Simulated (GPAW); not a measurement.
# Cost against accuracy in the optics of RbCl, part 2 of 2

How far do the settings move the optical read-outs of RbCl? The cell comes from an older database entry, whose edges can differ from later determinations, mostly by under a per cent.

GPAW 26.7.0; DFT, LDA, plane-wave PAW (GPAW data sets), scalar-relativistic, RPA, optical limit.

So far. Step 6 (ALDA kernel): ε∞ goes from 2.30 to 2.43, the main peak stays at 10.2 eV and the centre of weight of the strongest loss peak goes from 12.0 to 11.6 eV, at about the same cost with the bands' step included (this step alone took 14 s, against 12 s). Step 8 (Bootstrap kernel with scissors of 2 eV): ε∞ goes from 2.30 to 2.67 and the main peak, at 10.2 eV before, now lies at 8.67 eV, at about the same cost with the bands' step included (this step alone took 12 s, against 12 s).

The database entry behind the starting cell differs from later determinations by our own check (about 0.5 % short), so it need not match the best structure at ambient conditions.

## Step 9: Coarser mesh, 6×6×6

The spectrum is a sum over the zone, so the mesh is the first thing to converge.

This step: DFT, LDA, plane-wave PAW (GPAW data sets), scalar-relativistic, bands at fixed density (GPAW 26.7.0).

Contents of nscf.py:

```python
from ase.dft.bandgap import bandgap
from gpaw import GPAW, FermiDirac

calc = GPAW('gs.gpw').fixed_density(kpts={'size': (6, 6, 6), 'gamma': True}, nbands=49, convergence={'bands': 43},
                                    occupations=FermiDirac(0.001), txt='nscf.txt')
print('gap (eV)', bandgap(calc, output=None)[0])
print('direct gap (eV)', bandgap(calc, direct=True, output=None)[0])
print('top band over the Fermi level (eV)', min(calc.get_eigenvalues(kpt=k)[42] for k in range(len(calc.get_ibz_k_points()))) - calc.get_fermi_level())
calc.write('full.gpw', mode='all')
```

Launch:

```sh
$ OMP_NUM_THREADS=1 python nscf.py
```

Numbers of over 12 decimals in the logs are rounded to 6 here.

The log of the run:

```text
Diagonalizing LCAO Hamiltonian
Converting LCAO to pw mode
convergence criteria:
- Maximum integral of absolute [eigenst]ate change: 4e-08 eV^2 / valence electron
maximum number of iterations: 150

SCF iterations
|iter     |      energy | eigst |  dens |
|iter:   1||             | +3.75 |       |
|iter:   2||             | +2.44 |       |
|iter:   3||             | +1.40 |       |
[...]
|iter:  13||             | -6.29 |       |
|iter:  14||             | -6.90 |       |
|iter:  15||             | -7.46c|       |
SCF steps: 15
  __  _  _
 | _ |_)|_||  |
 |__||  | ||/\| - 26.7.0

Versions:
  Python: 3.12.14
  ASE:    3.29.0
  Numpy:  2.5.5
  Scipy:  1.18.1
  Libxc:  7.0.0

Input parameters:
  mode=PW(ecut=450.000000),
  convergence={'bands': 43},
  gpts=array([24, 24, 24]),
  kpts=MonkhorstPack(size=(6, 6, 6), gamma=True),
  maxiter=150,
  nbands=49,
  occupations=Occupations(name='fermi-dirac', width=0.001, fixmagmom=False),
  parallel={},
  xc=XC(name='LDA')

--- standard output ---
gap (eV) 4.596766
direct gap (eV) 4.596766
top band over the Fermi level (eV) 31.130932
```

Elapsed: 32 s, on 1 thread of Arm Neoverse V1, shared host; peak memory 0.18 GiB.

Against step 3 (now k-mesh 6×6×6), the gap on the k-mesh stays at 4.60 eV.

## Step 10: Dielectric function on the coarser mesh, 6×6×6

A change of the response mesh tests the sum over the zone.

This step: DFT, LDA, plane-wave PAW (GPAW data sets), scalar-relativistic, RPA, optical limit (GPAW 26.7.0).

Contents of df.py:

```python
from gpaw.response.df import DielectricFunction

df = DielectricFunction('full.gpw', frequencies={'type': 'nonlinear', 'domega0': 0.03, 'omega2': 8},
                        ecut=50,
                        eta=0.2,
                        nbands=43,
                        txt='df.txt')
for direction in ['x']:
    df.get_dielectric_function(xc='RPA', direction=direction, filename=f'df_{direction}.csv')
```

Launch:

```sh
$ OMP_NUM_THREADS=1 python df.py
```

The log of the run:

```text
Using integrator: PointIntegrator
NonLinearFrequencyDescriptor(from 0.000 to 59.487 eV, 487 points)
Nonperiodic BCs:  [False False False]
Using integrator: PointIntegrator
NonLinearFrequencyDescriptor(from 0.000 to 59.487 eV, 487 points)
Nonperiodic BCs:  [False False False]

Calculating chi0 body with:
    Ground state adapter containing:
    Number of spins: 1
    Number of kpoints: 216
    Number of irreducible kpoints: 16
    Number of completely occupied states: 8
    Number of partially occupied states: 8

    Linear response parametrization:
    q_c: [0.0, 0.0, 0.0]
[...]
Calculating chi0 optical extensions with:
    Ground state adapter containing:
    Number of spins: 1
    Number of kpoints: 216
    Number of irreducible kpoints: 16
    Number of completely occupied states: 8
    Number of partially occupied states: 8

    Linear response parametrization:
    Number of frequency points: 487
    Planewave cutoff: 50.0
    Number of bands: 43
    Number of planewaves: 59
    Broadening (eta): 0.2
Integrating chi0 head and wings.

Symmetries of q_c:
    Direct symmetries (Uq -> q): 48
    Indirect symmetries (TUq -> q): 0
In total 48 allowed symmetries.

16 groups of equivalent kpoints. 92.592593% reduction.

Integral kind: spectral function wings
```

Run time: 5.8 s. Hardware: 1 thread; peak memory 0.29 GiB.

Read-outs, printed or worked out from the files:

* electronic dielectric constant ε∞, mean over x, y and z (by symmetry where fewer were run): 2.298
* centre of weight of the strongest loss peak in the window: 11.84 eV

The sum runs over mesh points 0.28 Å⁻¹ apart with no interpolation, so peaks are partly noise of the mesh and static values carry its error.

The Im ε has structure finer than the step of the table below, so its rows give means over 0.5 eV, whole bins alone (the curve runs from 0 to 15.0 eV). Peaks (eV: height): base run 7.67: 2.22, 10.24: 2.32; dielectric function on the coarser mesh, 6×6×6 5.42: 0.936, 7.50: 2.20, 9.82: 2.63, 10.66: 2.70.

The runs together. The Im ε by photon energy; means over each step:

```tsv
photon energy (eV)	base run	dielectric function on the coarser mesh, 6×6×6
0.5	0.00304	0.00304
1.0	0.00627	0.00627
1.5	0.00989	0.00990
2.0	0.0142	0.0142
2.5	0.0198	0.0198
3.0	0.0275	0.0277
3.5	0.0399	0.0404
4.0	0.0653	0.0686
4.5	0.162	0.178
5.0	0.412	0.343
5.5	0.638	0.755
6.0	0.896	0.725
6.5	1.22	1.42
7.0	1.58	1.45
7.5	2.06	2.05
8.0	1.81	1.90
8.5	1.09	1.09
9.0	1.03	0.929
9.5	1.74	1.77
10.0	2.17	2.24
10.5	2.25	2.21
11.0	1.86	1.85
11.5	1.21	1.19
12.0	0.862	0.908
12.5	0.791	0.805
13.0	0.768	0.641
13.5	0.684	0.792
14.0	0.644	0.656
14.5	0.600	0.574
```

ε∞ stays at 2.30 and the centre of weight of the strongest loss peak goes from 12.0 to 11.8 eV, in 39 % of the base run's time with the bands' step included (this step alone took 5.8 s, against 12 s).

## Step 11: Cost and result

Missteps, static runs and runs along another axis are left out of this table.

Times include the step that made the bands; memory is that of the last step alone.

Times are for 1 thread of Arm Neoverse V1, shared host. The runs compared:

```tsv
no.	run	electronic dielectric constant ε∞, mean over x, y and z (by symmetry where fewer were run)	time	memory (GiB)
1	dielectric function, RPA	2.298	98 s	0.3
2	fewer bands	2.277	93 s	0.28
3	ALDA kernel	2.428	1.7 min	0.7
4	bootstrap kernel with scissors of 2 eV	2.665	99 s	0.3
5	dielectric function on the coarser mesh, 6×6×6 (k not converged)	2.298	38 s	0.29
```

## Step 12: Outcome

| Quantity | Value |
| --- | --- |
| electronic dielectric constant ε∞, mean over x, y and z (by symmetry where fewer were run) (RPA) | 2.30 |
| main peak of Im epsilon, first axis | 10.2 eV |
| centre of weight of the strongest loss peak in the window, first axis | 12.0 eV |

ε∞, missteps apart, moves most in “bootstrap kernel with scissors of 2 eV” (+16 %) and “ALDA kernel” (+6 %). It changes by under 1 % in “fewer bands” and “dielectric function on the coarser mesh, 6×6×6”. On the mesh the gap is 4.60 eV and the least direct gap 4.60 eV. Across the runs of step 11 the electronic dielectric constant ε∞, mean over x, y and z (by symmetry where fewer were run) runs from 2.28 (fewer bands) to 2.67 (bootstrap kernel with scissors of 2 eV), while the wall time spans a factor of 2.6. In the base spectrum excitons and phonon-assisted transitions are missing; LDA gaps are as a rule too small, which pulls the onset down and ε∞ up. Long-range and bootstrap kernels model the attraction of electron and hole only roughly. The sum runs over mesh points, so small or evenly spaced maxima can still be ripples of the mesh.

[Machine, clock and banner lines and Python warnings are left out of the logs.]

[Logs are printed without paths, hosts, clocks, repeated set-up lines and the standing remarks that a program may print on its own settings, such as how far it seeks lower states.]

[Hosts, paths, dates, database ids (printed as entryN), source tags and the programs' standing remarks are cut or masked in the printed files.]
